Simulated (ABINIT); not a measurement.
Two runs on BN (R3m).

```xyz
2
Lattice="1.2511 0.7223 3.3729 -1.2511 0.7223 3.3729 0.0000 -1.4447 3.3729" Properties=species:S:1:pos:R:3 pbc="T T T"
B     0.0000    0.0000   10.1155
N     0.0000    0.0000    3.3672
```

The cell and positions are those that the Materials Project relaxed with its own functionals (PBE, PBE+U or r2SCAN), kept fixed. This is not the form that BN usually takes at ambient conditions.

The first (ABINIT, G0W0 on LDA, norm-conserving files, 6×6×6 mesh, 16 bands, screening to 106.1 eV, Godby-Needs plasmon pole) moved the gap on the mesh from 4.13 eV to 5.79 eV.

Q: What gap does the second give (ABINIT, evGW0 on LDA, norm-conserving files, 6×6×6 mesh, 16 bands, screening to 106.1 eV, Godby-Needs plasmon pole, carried to self-consistency)?

6.03 eV, that is +0.24 eV from the first. Updating the levels in G widens the gap a little.

A denser mesh or path gives a starting gap of 4.08 eV: the GW mesh misses a band edge, so its gaps are not the fundamental one.

Wall times in the study that this comes from, which may hold more runs than are used here (ABINIT, LDA, BN, 2 atoms, cutoff 36 Ha), all on 4 MPI ranks of Arm Neoverse V2, shared host:

| run | k-mesh | bands | screening cutoff | frequencies | runs | wall time |
| --- | --- | --- | --- | --- | --- | --- |
| SCF | 10×10×10 | – | – | – | 1 | 16 s |
| states at fixed density | 6×6×6 | 20 | – | – | 1 | 4.9 s |
| screening | 6×6×6 | 16 | 3.9 Ha | plasmon pole | 1 | 8.7 s |
| G0W0 self-energy | 6×6×6 | 16 | 3.9 Ha | plasmon pole | 1 | 3.6 s |
| evGW0 self-energy, one cycle | 6×6×6 | 16 | 3.9 Ha | plasmon pole | 3 | 50 s each |

Each time is that of one step. Some steps read the files of earlier runs, which need not all be listed here.

[Paths, hosts, dates, memory and timing lines, banners, echoed tables and standing remarks are left out of the program output.]

[Logs are printed without paths, hosts, clocks, repeated set-up lines and the standing remarks that a program may print on its own settings, such as how far it seeks lower states.]

[Runs of the session that timed out or met a known fault of the program may be left out.]

[Hosts, paths, dates, database ids (printed as entryN), source tags and the programs' standing remarks are cut or masked in the printed files.]

[G0W0 gaps are taken among the corrected bands and points alone; a level outside them can change the order at an edge.]

[Where the unnamed code stands beside ABINIT at settings called matched, ABINIT's density can come from a denser mesh and the files from another edition; pairs whose starting gaps differed by over 0.03 eV were left out, so agreement reads better than it is.]
